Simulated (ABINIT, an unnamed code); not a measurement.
## Mo: heat capacity C_V against temperature, fitted and tested on a withheld row

System: Mo, 1 Mo in the cell, space group Im-3m. Cell as run: a = 2.738, b = 2.738, c = 2.738 Å, angles 109.5, 109.5, 109.5°, 1 atoms.

Method: DFT PBE, scalar-relativistic, plane waves, PseudoDojo norm-conserving pseudopotentials (ABINIT 10.8.3). Settings shared by all rows: cutoff 36 Ha, 12×12×12 k-mesh, nonlocal form Legendre, Gaussian occupations, smearing width 0.01 Ha, 4×4×4 q-mesh, DOS mesh 20×20×20. The base run prints -0.57 GPa, mostly the error of a finite basis; the relaxation, with a smoothed and higher cutoff, had brought the cell to rest. λ is 0.41 by tetrahedra on the dense mesh and 0.44 by the unnamed code's sums without a broadening; neither is converged in the meshes. These are harmonic frequencies at zero temperature: anharmonic shifts and linewidths and thermal expansion are left out. The cutoff lies under the value recommended for these files.

Harmonic thermodynamic functions per atom, summed over the density of states scaled to three modes an atom; melting is ignored.

Results; the value marked ? is withheld:

```tsv
temperature (K)	heat capacity C_V (J/mol-atom/K)
0	0.00
50	3.95
100	13.87
200	21.27
300	?
400	23.95
500	24.30
600	24.49
700	24.61
800	24.69
900	24.74
1000	24.78
```

Q: What heat capacity C_V should the row at temperature = 300 K hold? Fit a suitable law to the other rows.

**Law.** At high temperature the harmonic heat capacity approaches 3R as C_V = 3R (1 − Θ²/20T² + b/T⁴), a parabola in 1/T², with Θ the second-moment Debye temperature. Only rows above 0.85 × 3R are used. In symbols, C_V = c0 + c1 w + c2 w², w = 10⁴/T², with heat capacity C_V in J/mol-atom/K.

**Fit.** Least squares on 8 rows gives c0 = 24.9404, c1 = -16.2643 and c2 = 6.3314.

```tsv
temperature (K)	w	computed	fit	computed − fit
200	0.25	21.27	21.270	0.000
400	0.0625	23.95	23.949	0.001
500	0.04	24.30	24.300	0.000
600	0.027778	24.49	24.493	-0.003
700	0.020408	24.61	24.611	-0.001
800	0.015625	24.69	24.688	0.002
900	0.012346	24.74	24.741	-0.001
1000	0.01	24.78	24.778	0.002
```

The intercept, 24.94, stands against 3R = 24.94 J/(mol K). From the linear term, Θ = √(−20 × 10⁴ c1 / c0) = 361 K.

**Prediction.** At temperature = 300 K, w = 0.11111, so the law predicts 23.211 J/mol-atom/K. The computed value is 23.21 J/mol-atom/K, within one unit of its last digit of the prediction. The row lies between fitted rows, so this is an interpolation. The miss is of the size of the rounding of the printed values.

Measured cost of this study's runs, whether or not they are used above (ABINIT, PBE, Mo, 1 atom, k-mesh 12×12×12, cutoff 36 Ha), on shared hosts:

| run | q-mesh | hardware | wall time |
| --- | --- | --- | --- |
| single point | – | 4 MPI ranks of Intel Xeon Platinum 8488C (Sapphire Rapids) | 8.5 s |
| phonons by linear response | 4×4×4 | 4 MPI ranks of Intel Xeon Platinum 8488C (Sapphire Rapids) | 28 min |
| phonon density of states | 4×4×4 | 1 thread of Intel Xeon Platinum 8488C (Sapphire Rapids) | 1.1 s |

Each time is that of one step. Some steps read the files of earlier runs, which need not all be listed here.

[Host names and launcher messages were left out of these logs when they were recorded.]

[Logs are printed without paths, hosts, clocks, repeated set-up lines and the standing remarks that a program may print on its own settings, such as how far it seeks lower states.]

[Hosts, paths, dates, database ids (printed as entryN), source tags and the programs' standing remarks are cut or masked in the printed files.]
